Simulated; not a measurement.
# Decaying states in the gap of SiGe, part 2 of 4

How good a tunnel barrier is SiGe, and along which direction does it leak most?

PBE DFT, plane waves, PAW files (the session's first sound run).

So far, gap on path (eV): step 2 (band edges) 0.451.

### 4. Decay over the two-dimensional zone, plane (100), k-mesh 7×4×7

Level of this step: PBE DFT, plane waves, PAW files; complex bands by layer matching along the plane's normal.

The listed points could miss the slowest state, so one energy near mid-gap is solved on a mesh of 12×8.

input.yaml

```yaml
crystal:
  lattice:
    - [3.9044512986, 0.0, 0.0]
    - [0.0, 6.450783, 0.0]
    - [1.9522256493, 0.0, 3.3813540124]
  atoms:
    - { symbol: Si, position: [0.6666666667, 0.125393, 0.6666666667] }
    - { symbol: Si, position: [0.3333333333, 0.625393, 0.3333333333] }
    - { symbol: Ge, position: [0.6666666667, 0.499608, 0.6666666667] }
    - { symbol: Ge, position: [0.3333333333, 0.999608, 0.3333333333] }
kpoints:
  mp_grid: { grid: [7, 4, 7] }
scf:
  occupations: { method: fixed }
hamiltonian:
  xc: pbe
output:
  eigenvalues: true
  transmission: { leads: [[0, 0]], kmesh: [12, 8], e_range: [0.23, 0.24], de: 0.05 }
```

The run is started by

```sh
> dft run input.yaml --threads 2 --pin off --max-ram 4096MiB --backend cpu --events-out ev --progress --plain --runs-dir out
```

Numbers of over 12 decimals in the logs are rounded to 6 here.

What it wrote:

```text
[...]
Crystal: 4 atoms, lattice volume = 85.165 Å³
Basis set: ecut = 420 eV, 1689 PW (Γ)
Bands: 22, of which v1, the nominal top of the filled ones, is band 18 counted from 1 (17 counted from 0)
Symmetry: 12 space group operations
[...]
k-points: 24 of 196 (time reversal used)
[...]
SCF iter   1: F=—  HF=-9861.403508 eV  |F-HF|=—  |Δ(HF+E_count)|=         —  Δρ=1.12e-3  dr2=1.25e-3  ethr=1.77e-3  ⟨swp⟩=4.1  Hψ=2162  notcnv=0  defer=46
[...]
SCF iter   6: F=-9861.402630 eV  HF=-9861.402630 eV  |F-HF|=1.92e-8  |Δ(HF+E_count)|=   1.96e-6  Δρ=9.88e-6  dr2=4.08e-8  ethr=2.78e-10  ⟨swp⟩=4.3  Hψ=2322  notcnv=0
SCF 1 converged in 6 iterations: F = -9861.402630 eV  dr2 = 4.08e-8
[...]
transmission: 20 of 175 steps passed
transmission: 40 of 175 steps passed
[...]
transmission: 175 of 175 steps passed
SCF converged after 6 iterations
Free energy (F): -9861.402630 eV
[...]
Internal energy: -9861.402630 eV  (E = F + TS)
E sigma→0 (E₀):  -9861.402630 eV
Fermi energy:    7.701358 eV
[...]
--- Band table (eV; the first three rows and the last of 24) ---
  k-point 0: bands = [... 14 lower, 6.1304, 7.3964, 7.7014, 7.7014, 8.1673, 9.1964, 9.7704, 9.7704]
  k-point 1: bands = [... 14 lower, 5.6941, 5.8669, 7.0071, 7.2925, 8.9571, 9.8070, 10.3849, 10.4112]
  k-point 2: bands = [... 14 lower, 3.5477, 5.0114, 5.9929, 6.6328, 8.5703, 10.0664, 10.8528, 11.0544]
  k-point 23: bands = [... 14 lower, 3.4283, 3.4283, 5.5229, 5.5229, 9.1732, 9.1732, 11.6819, 11.6819]
--- Transmission ---
  basis      : 221 plane waves across, 5 finite elements along
  points     : 35, standing for a mesh of 12 x 8
  energies   : 1 from 0.230000 to 0.230000 eV about the Fermi level; the leads are filled to 0.232972 eV, and channels, transmission and decay are at 0.230000 eV
  crystal 0  : Si2Ge2, at the sites [0, 0], period 3.3814 Å: whole cells are its period
[...]
channels       : 0.000000e0 a spin
    conductance    : none, crystal 0 has no channel at the energies, or these end too early or step too widely for 300 K: set another output.transmission.e_range or a lower de, or, where they end at an eighth of basis.ecutwfc, a higher one
    slowest decay  : 0.0617 /Å at (0.0000, 0.0000)
```

Run time: 85 s. Hardware: 2 threads of Arm Neoverse N1, shared host; peak memory 0.63 GiB.

This step gave:

```yaml
least_decay_constant_on_the_mesh: 0.0617 Å⁻¹
```

Slowest decay constant (1/Å; 0 where a channel is open) over k1 and k2. At 0.2300 eV from the Fermi level.

Values, 8 rows by 12 columns:
```
0.128 0.104 0.123 0.159 0.191 0.199 0.107 0.199 0.191 0.159 0.123 0.104
0.123 0.112 0.112 0.138 0.174 0.180 0.091 0.180 0.174 0.138 0.112 0.112
0.098 0.109 0.133 0.156 0.173 0.161 0.076 0.161 0.173 0.156 0.133 0.109
0.089 0.103 0.135 0.173 0.189 0.153 0.062 0.153 0.189 0.173 0.135 0.103
0.098 0.109 0.133 0.156 0.173 0.161 0.076 0.161 0.173 0.156 0.133 0.109
0.123 0.112 0.112 0.138 0.174 0.180 0.091 0.180 0.174 0.138 0.112 0.112
0.128 0.104 0.123 0.159 0.191 0.199 0.107 0.199 0.191 0.159 0.123 0.104
0.146 0.149 0.163 0.185 0.205 0.213 0.119 0.213 0.205 0.185 0.163 0.149
```
Columns: k1 (b1) from -0.5 to 0.417; rows upwards: k2 (b2) from -0.5 to 0.375.

The least value on the mesh is 0.0617 Å⁻¹ at +0.23 eV. At that energy the listed points give about 0.0618 Å⁻¹ by interpolation, so the mesh holds no clearly slower state.

### 5. Decaying states in the gap, plane (001), k-mesh 7×7×4

The same for the (001) plane, at (0, 0), (-0.5, -0.5) and (0.5, 0), to see how the decay depends on direction.

input.yaml

```yaml
crystal:
  lattice:
    - [3.9044512986, 0.0, 0.0]
    - [1.9522256493, 3.3813540124, 0.0]
    - [0.0, 0.0, 6.450783]
  atoms:
    - { symbol: Si, position: [0.6666666667, 0.6666666667, 0.874607] }
    - { symbol: Si, position: [0.3333333333, 0.3333333333, 0.374607] }
    - { symbol: Ge, position: [0.6666666667, 0.6666666667, 0.500392] }
    - { symbol: Ge, position: [0.3333333333, 0.3333333333, 0.000392] }
kpoints:
  mp_grid: { grid: [7, 7, 4] }
scf:
  occupations: { method: fixed }
hamiltonian:
  xc: pbe
output:
  eigenvalues: true
  transmission:
    leads: [[0, 0]]
    kpoints: [[0.0, 0.0], [-0.5, -0.5], [0.5, 0.0]]
    e_range: [-1.0, 1.45]
    de: 0.05
```

What it wrote:

```text
[...]
Crystal: 4 atoms, lattice volume = 85.165 Å³
Basis set: ecut = 420 eV, 1689 PW (Γ)
Bands: 22, of which v1, the nominal top of the filled ones, is band 18 counted from 1 (17 counted from 0)
Symmetry: 12 space group operations
[...]
k-points: 24 of 196 (time reversal used)
[...]
SCF iter   1: F=—  HF=-9861.403498 eV  |F-HF|=—  |Δ(HF+E_count)|=         —  Δρ=1.12e-3  dr2=1.25e-3  ethr=1.77e-3  ⟨swp⟩=4.1  Hψ=2162  notcnv=0  defer=46
[...]
SCF iter   6: F=-9861.402630 eV  HF=-9861.402630 eV  |F-HF|=2.03e-8  |Δ(HF+E_count)|=   1.94e-6  Δρ=9.94e-6  dr2=4.12e-8  ethr=2.78e-10  ⟨swp⟩=3.2  Hψ=2214  notcnv=0
SCF 1 converged in 6 iterations: F = -9861.402630 eV  dr2 = 4.12e-8
[...]
transmission: 8 of 24 steps passed
transmission: 16 of 24 steps passed
transmission: 24 of 24 steps passed
SCF converged after 6 iterations
Free energy (F): -9861.402630 eV
[...]
Internal energy: -9861.402630 eV  (E = F + TS)
E sigma→0 (E₀):  -9861.402630 eV
Fermi energy:    7.701358 eV
[...]
--- Band table (eV; the first three rows and the last of 24) ---
  k-point 0: bands = [... 14 lower, 6.1304, 7.3964, 7.7014, 7.7014, 8.1673, 9.1964, 9.7704, 9.7704]
  k-point 1: bands = [... 14 lower, 6.2915, 6.2915, 7.3488, 7.3488, 8.3706, 9.7778, 10.1127, 10.1127]
  k-point 2: bands = [... 14 lower, 6.7427, 6.7427, 6.7427, 6.7427, 8.9572, 8.9572, 10.8142, 10.8142]
  k-point 23: bands = [... 14 lower, 3.4283, 3.4283, 5.5229, 5.5229, 9.1732, 9.1732, 11.6819, 11.6819]
--- Transmission ---
  basis      : 121 plane waves across, 8 finite elements along
  points     : 3, as listed
[...]
crystal 0  : Si2Ge2, at the sites [0, 0], period 6.4508 Å: whole cells are its period
[...]
channels       : 0.000000e0 a spin
[...]
slowest decay  : 0.0758 /Å at (0.0000, 0.0000)
```

Wall time 21 s (2 threads); peak memory 0.4 GiB; 37 s of CPU time.

Numbers from this step:

```
decay constant at the filling level, zone centre          : 0.07584 Å⁻¹
decay constant at the filling level, slowest listed point : 0.0758 Å⁻¹
```

K parallel (0, 0); values up to 1.5 1/Å, a degenerate pair printed once or twice; energies at which all values exceed this have no row. The Im kz of the slowest decaying states by energy, zero at the highest filled level on the SCF mesh:

```csv
energy (eV),decay 1 (Å⁻¹),decay 2 (Å⁻¹),decay 3 (Å⁻¹),decay 4 (Å⁻¹)
-1.000,0.643,1.09,1.48,-
-0.900,0.621,1.07,1.47,-
-0.800,0.598,1.06,1.46,-
-0.700,0.574,1.05,1.45,-
-0.600,0.549,1.03,1.44,-
-0.500,0.523,1.02,1.44,-
-0.400,0.496,1.01,1.43,-
-0.300,0.00869,0.467,0.994,1.42
-0.200,0.0385,0.436,0.980,1.41
-0.100,0.0522,0.402,0.966,1.40
0.000,0.0035,0.0616,0.365,0.952
0.100,0.0686,0.114,0.324,0.938
0.200,0.0738,0.156,0.276,0.924
0.250,0.0758,0.172,0.249,0.917
0.350,0.0790,0.183,0.197,0.902
0.450,0.0677,0.0811,0.217,0.888
0.550,0.0821,0.232,0.873,1.33
0.650,0.0821,0.243,0.858,1.32
0.750,0.0810,0.252,0.843,1.31
0.850,0.0790,0.258,0.828,1.30
0.950,0.0757,0.262,0.813,1.29
1.050,0.0712,0.263,0.798,1.28
1.150,0.0650,0.262,0.783,1.27
1.250,0.0568,0.259,0.768,1.26
1.350,0.0451,0.253,0.753,1.25
1.450,0.0260,0.244,0.738,1.24
```

K parallel (0, 0). The Re kz of states that move upwards by energy, zero at the highest filled level on the SCF mesh:

```
energy (eV)  channel 1 (Å⁻¹)  channel 2 (Å⁻¹)  channel 3 (Å⁻¹)
     -1.000           -0.121            0.469            0.469
     -0.900           -0.462           -0.462           -0.109
     -0.850           -0.441           -0.441           -0.103
     -0.750           -0.401           -0.401          -0.0914
     -0.650           -0.362           -0.362          -0.0786
     -0.600           -0.342           -0.342          -0.0718
     -0.500           -0.303           -0.303          -0.0569
     -0.400           -0.263           -0.263          -0.0387
     -0.300           -0.221           -0.221                -
     -0.250           -0.199           -0.199                -
     -0.150           -0.150           -0.150                -
     -0.050          -0.0839          -0.0839                -
      0.000                -                -                -
      0.100                -                -                -
      0.200                -                -                -
      0.250                -                -                -
      0.350                -                -                -
      0.450                -                -                -
      0.500           0.0995                -                -
      0.600            0.198                -                -
      0.700            0.262                -                -
      0.750            0.288                -                -
      0.850            0.336                -                -
      0.950            0.378                -                -
      1.050            0.416                -                -
      1.100            0.434                -                -
      1.200            0.469                -                -
      1.300           -0.473                -                -
      1.350           -0.457                -                -
      1.450           -0.427                -                -
```

K parallel (-0.5, -0.5); values up to 1.5 1/Å, a degenerate pair printed once or twice; energies at which all values exceed this have no row. Im kz of the slowest decaying states against energy, zero at the highest filled level on the SCF mesh:

| energy (eV) | decay 1 (Å⁻¹) | decay 2 (Å⁻¹) | decay 3 (Å⁻¹) |
| --- | --- | --- | --- |
| -1.000 | 0.160 | 0.245 | 0.637 |
| -0.900 | 0.161 | 0.262 | 0.616 |
| -0.750 | 0.160 | 0.283 | 0.581 |
| -0.650 | 0.158 | 0.294 | 0.557 |
| -0.550 | 0.156 | 0.304 | 0.532 |
| -0.400 | 0.150 | 0.316 | 0.492 |
| -0.300 | 0.146 | 0.323 | 0.463 |
| -0.200 | 0.140 | 0.328 | 0.433 |
| -0.050 | 0.129 | 0.335 | 0.381 |
| 0.000 | 0.124 | 0.337 | 0.363 |
| 0.050 | 0.120 | 0.339 | 0.343 |
| 0.150 | 0.108 | 0.298 | 0.341 |
| 0.300 | 0.0849 | 0.213 | 0.344 |
| 0.400 | 0.0614 | 0.125 | 0.345 |
| 0.500 | 0.346 | - | - |
| 0.650 | 0.346 | - | - |
| 0.750 | 0.345 | - | - |
| 0.850 | 0.0487 | 0.343 | - |
| 1.000 | 0.0930 | 0.340 | - |
| 1.100 | 0.104 | 0.337 | - |
| 1.200 | 0.109 | 0.334 | - |
| 1.350 | 0.108 | 0.328 | - |
| 1.450 | 0.103 | 0.324 | - |

K parallel (0.5, 0); values up to 1.5 1/Å, a degenerate pair printed once or twice; energies at which all values exceed this have no row. Im kz of the slowest decaying states against energy, zero at the highest filled level on the SCF mesh:

| energy (eV) | decay 1 (Å⁻¹) | decay 2 (Å⁻¹) | decay 3 (Å⁻¹) |
| --- | --- | --- | --- |
| -1.000 | 0.160 | 0.245 | 0.637 |
| -0.950 | 0.161 | 0.254 | 0.627 |
| -0.850 | 0.161 | 0.269 | 0.604 |
| -0.800 | 0.160 | 0.276 | 0.593 |
| -0.750 | 0.160 | 0.283 | 0.581 |
| -0.650 | 0.158 | 0.294 | 0.557 |
| -0.600 | 0.157 | 0.299 | 0.545 |
| -0.550 | 0.156 | 0.304 | 0.532 |
| -0.450 | 0.152 | 0.312 | 0.506 |
| -0.400 | 0.150 | 0.316 | 0.492 |
| -0.350 | 0.148 | 0.319 | 0.478 |
| -0.250 | 0.143 | 0.326 | 0.448 |
| -0.200 | 0.140 | 0.328 | 0.433 |
| -0.150 | 0.137 | 0.331 | 0.416 |
| -0.050 | 0.129 | 0.335 | 0.381 |
| 0.000 | 0.124 | 0.337 | 0.363 |
| 0.050 | 0.120 | 0.339 | 0.343 |
| 0.150 | 0.108 | 0.298 | 0.341 |
| 0.200 | 0.101 | 0.273 | 0.343 |
| 0.250 | 0.0938 | 0.245 | 0.344 |
| 0.300 | 0.0849 | 0.213 | 0.344 |
| 0.400 | 0.0614 | 0.125 | 0.345 |
| 0.450 | 0.0191 | 0.0435 | 0.346 |
| 0.500 | 0.346 | - | - |
| 0.600 | 0.346 | - | - |
| 0.650 | 0.346 | - | - |
| 0.700 | 0.345 | - | - |
| 0.800 | 0.344 | - | - |
| 0.850 | 0.0487 | 0.343 | - |
| 0.900 | 0.0703 | 0.342 | - |
| 1.000 | 0.0930 | 0.340 | - |
| 1.050 | 0.0995 | 0.339 | - |
| 1.100 | 0.104 | 0.337 | - |
| 1.200 | 0.109 | 0.334 | - |
| 1.250 | 0.110 | 0.332 | - |
| 1.300 | 0.109 | 0.330 | - |
| 1.400 | 0.106 | 0.326 | - |
| 1.450 | 0.103 | 0.324 | - |

At the listed wavevectors the last open channel is at -0.05 eV and the next at +0.50 eV on the grid. At +0.25 eV, the grid energy nearest the filling level (the middle of the gap on the SCF mesh), the slowest state at the listed wavevectors decays with κ = 0.0758 Å⁻¹, its amplitude falling by e over 13 Å; the first such run, plane (100), gave 0.0654 Å⁻¹.

### 6. Decay over the two-dimensional zone, plane (001), k-mesh 7×7×4

The listed points could miss the slowest state, so one energy near mid-gap is solved on a mesh of 16×16.

Edit input.yaml of step 5 so:

```diff
@@ -18,6 +18,2 @@
   eigenvalues: true
-  transmission:
-    leads: [[0, 0]]
-    kpoints: [[0.0, 0.0], [-0.5, -0.5], [0.5, 0.0]]
-    e_range: [-1.0, 1.45]
-    de: 0.05
+  transmission: { leads: [[0, 0]], kmesh: [16, 16], e_range: [0.23, 0.24], de: 0.05 }
```

What it wrote:

```text
[...]
Crystal: 4 atoms, lattice volume = 85.165 Å³
Basis set: ecut = 420 eV, 1689 PW (Γ)
Bands: 22, of which v1, the nominal top of the filled ones, is band 18 counted from 1 (17 counted from 0)
Symmetry: 12 space group operations
[...]
k-points: 24 of 196 (time reversal used)
[...]
SCF iter   1: F=—  HF=-9861.403498 eV  |F-HF|=—  |Δ(HF+E_count)|=         —  Δρ=1.12e-3  dr2=1.25e-3  ethr=1.77e-3  ⟨swp⟩=4.1  Hψ=2162  notcnv=0  defer=46
[...]
SCF iter   6: F=-9861.402630 eV  HF=-9861.402630 eV  |F-HF|=2.03e-8  |Δ(HF+E_count)|=   1.94e-6  Δρ=9.94e-6  dr2=4.12e-8  ethr=2.78e-10  ⟨swp⟩=3.2  Hψ=2214  notcnv=0
SCF 1 converged in 6 iterations: F = -9861.402630 eV  dr2 = 4.12e-8
[...]
transmission: 32 of 240 steps passed
transmission: 64 of 240 steps passed
[...]
transmission: 240 of 240 steps passed
SCF converged after 6 iterations
Free energy (F): -9861.402630 eV
[...]
Internal energy: -9861.402630 eV  (E = F + TS)
E sigma→0 (E₀):  -9861.402630 eV
Fermi energy:    7.701358 eV
[...]
--- Band table (eV; the first three rows and the last of 24) ---
  k-point 0: bands = [... 14 lower, 6.1304, 7.3964, 7.7014, 7.7014, 8.1673, 9.1964, 9.7704, 9.7704]
  k-point 1: bands = [... 14 lower, 6.2915, 6.2915, 7.3488, 7.3488, 8.3706, 9.7778, 10.1127, 10.1127]
  k-point 2: bands = [... 14 lower, 6.7427, 6.7427, 6.7427, 6.7427, 8.9572, 8.9572, 10.8142, 10.8142]
  k-point 23: bands = [... 14 lower, 3.4283, 3.4283, 5.5229, 5.5229, 9.1732, 9.1732, 11.6819, 11.6819]
--- Transmission ---
  basis      : 121 plane waves across, 8 finite elements along
  points     : 30, standing for a mesh of 16 x 16
[...]
crystal 0  : Si2Ge2, at the sites [0, 0], period 6.4508 Å: whole cells are its period
[...]
channels       : 0.000000e0 a spin
[...]
slowest decay  : 0.0751 /Å at (0.0000, 0.0000)
```

Run time: 22 s. Hardware: 2 threads; peak memory 0.41 GiB.

This step gave:

```
least decay constant on the mesh : 0.0751 Å⁻¹
```

Slowest decay constant (1/Å; 0 where a channel is open) over k1 and k2. At 0.2300 eV from the Fermi level.

Ten even steps from '_' (0.075) to '@' (0.186):
```
--**##%%%%##**--..==##%%%%##==..
**##%%%%%%##**==::++%%@@%%++::==
##%%%%%%%%####++==##@@@@##==++##
%%%%%%%%%%%%%%##**%%@@%%**##%%%%
########%%@@@@%%%%@@@@%%%%@@@@%%
******##%%@@@@@@@@@@@@@@@@@@%%##
----==++##%%@@@@====@@@@%%##++==
....::==**%%@@==__==@@%%**==::..
--==++##%%@@@@====@@@@%%##++==--
**##%%@@@@@@@@@@@@@@@@@@%%##****
##%%@@@@%%%%@@@@%%%%@@@@%%######
%%%%%%##**%%@@%%**##%%%%%%%%%%%%
####++==##@@@@##==++####%%%%%%%%
**==::++%%@@%%++::==**##%%%%%%##
--..==##%%%%##==..--**##%%%%##**
..--**##%%##**--..--**##%%##**--
```
Columns: k1 (b1) from -0.5 to 0.438; rows upwards: k2 (b2) from -0.5 to 0.438.

The least value on the mesh is 0.0751 Å⁻¹ at +0.23 eV. At that energy the listed points give about 0.0750 Å⁻¹ by interpolation, so the mesh holds no clearly slower state.

### 7. Band edges under strain, k-mesh 7×4×7, strain -0.02

This step: PBE DFT, plane waves, PAW files.

The edges again under strain -0.02, with the ions at fixed fractions.

input.yaml

```yaml
crystal:
  lattice:
    - [3.9044512986, 0.0, 0.0]
    - [0.0, 6.450783, 0.0]
    - [1.9522256493, 0.0, 3.3137269322]
  atoms:
    - { symbol: Si, position: [0.6666666667, 0.125393, 0.6666666667] }
    - { symbol: Si, position: [0.3333333333, 0.625393, 0.3333333333] }
    - { symbol: Ge, position: [0.6666666667, 0.499608, 0.6666666667] }
    - { symbol: Ge, position: [0.3333333333, 0.999608, 0.3333333333] }
kpoints:
  mp_grid: { grid: [7, 4, 7] }
  band_path: { path: [VBM, CBM], npoints: 30 }
scf:
  occupations: { method: fixed }
hamiltonian:
  xc: pbe
output:
  eigenvalues: true
```

What it wrote:

```text
[...]
Crystal: 4 atoms, lattice volume = 83.462 Å³
Basis set: ecut = 420 eV, 1657 PW (Γ)
Bands: 22, of which v1, the nominal top of the filled ones, is band 18 counted from 1 (17 counted from 0)
Symmetry: 4 space group operations
[...]
k-points: 48 of 196 (time reversal used)
[...]
SCF iter   1: F=—  HF=-9861.355850 eV  |F-HF|=—  |Δ(HF+E_count)|=         —  Δρ=1.15e-3  dr2=1.32e-3  ethr=1.77e-3  ⟨swp⟩=4.0  Hψ=4329  notcnv=0  defer=88
[...]
SCF iter   6: F=-9861.354998 eV  HF=-9861.354998 eV  |F-HF|=2.76e-8  |Δ(HF+E_count)|=   2.66e-6  Δρ=1.14e-5  dr2=5.13e-8  ethr=2.78e-10  ⟨swp⟩=3.3  Hψ=4492  notcnv=0
SCF 1 converged in 6 iterations: F = -9861.354998 eV  dr2 = 5.13e-8
[...]
NSCF: frozen V_eff on 52 k-points
[...]
SCF converged after 6 iterations
Free energy (F): -9861.354998 eV
[...]
Internal energy: -9861.354998 eV  (E = F + TS)
E sigma→0 (E₀):  -9861.354998 eV
Fermi energy:    7.991318 eV
[...]
--- Band table (eV; the first three rows and the last of 48) ---
  k-point 0: bands = [... 14 lower, 6.4441, 7.6240, 7.9175, 7.9913, 8.5645, 9.5050, 9.9737, 10.1907]
  k-point 1: bands = [... 14 lower, 5.8769, 6.1812, 7.2513, 7.4649, 9.1944, 9.9692, 10.6384, 10.8830]
  k-point 2: bands = [... 14 lower, 3.7961, 5.1394, 6.2326, 6.7504, 8.7379, 10.2300, 10.9971, 11.2929]
  k-point 47: bands = [... 14 lower, 3.5719, 3.5719, 5.6851, 5.6851, 9.4064, 9.4064, 11.8795, 11.8795]
```

Run time: 41 s. Hardware: 2 threads; peak memory 0.33 GiB.

This step gave:

```yaml
free_energy: -9861.3550 eV
fermi_energy: 7.991 eV
gap_on_the_k_mesh: 0.3462 eV
gap_on_path: 0.2860 eV, by band count; negative where bands overlap
direct_gap_on_path: 0.5732 eV
edge_places_on_path: 0, 0.9481 1/A along the path
```

Electronic bands along the path, in eV, zero at the Fermi level (highest filled level under fixed occupations); v1 is the highest filled band, c1 the lowest empty one:

| point | v4 | v3 | v2 | v1 | c1 | c2 | c3 | c4 |
| --- | --- | --- | --- | --- | --- | --- | --- | --- |
| VBM | -1.55 | -0.37 | -0.07 | 0.00 | 0.57 | 1.51 | 1.98 | 2.20 |
| halfway | -3.62 | -2.69 | -1.47 | -1.08 | 0.87 | 2.27 | 2.93 | 3.23 |
| CBM | -4.81 | -3.34 | -3.08 | -1.72 | 0.29 | 1.84 | 3.19 | 3.25 |

The electronic bands as a text plot (rows in eV, shown from -8.0 to 2.2 only; labels by their first letter):

```
    2.0 |++++++++  +++++++++++++            +++++++++++++++++++++
    1.6 |++++++++++
    1.1 |       ++++++++++++++++++++
    0.7 |+++++++                    +++++++++++++
    0.3 |                                        ++++++++++++++++
   -0.1 |************
   -0.6 |*********************
   -1.0 |        ****    ***************
   -1.4 |***         **         ***********************
   -1.8 |******************             *****          **********
   -2.3 |       ***    *********             ******
   -2.7 |          ****      *************         *******
   -3.1 |              ****     **        ***********************
   -3.5 |                  **     ****                      *****
   -4.0 |                    ***      ****
   -4.4 |                       ******    **
   -4.8 |                             *********    **************
   -5.2 |                                    ******
   -5.7 |                                          ****
   -6.1 |                                              ***
   -6.5 |                                                 *******
   -6.9 |
   -7.4 |*********************************
   -7.8 |                                 *********
         V                                                      C
```

The searched edges give 0.286 eV, under the 0.346 eV of the mesh, which misses an edge.

[end of part 2 of 4]

[Logs are printed without paths, hosts, clocks, repeated set-up lines and the standing remarks that a program may print on its own settings, such as how far it seeks lower states.]

[Hosts, paths, dates, database ids (printed as entryN), source tags and the programs' standing remarks are cut or masked in the printed files.]
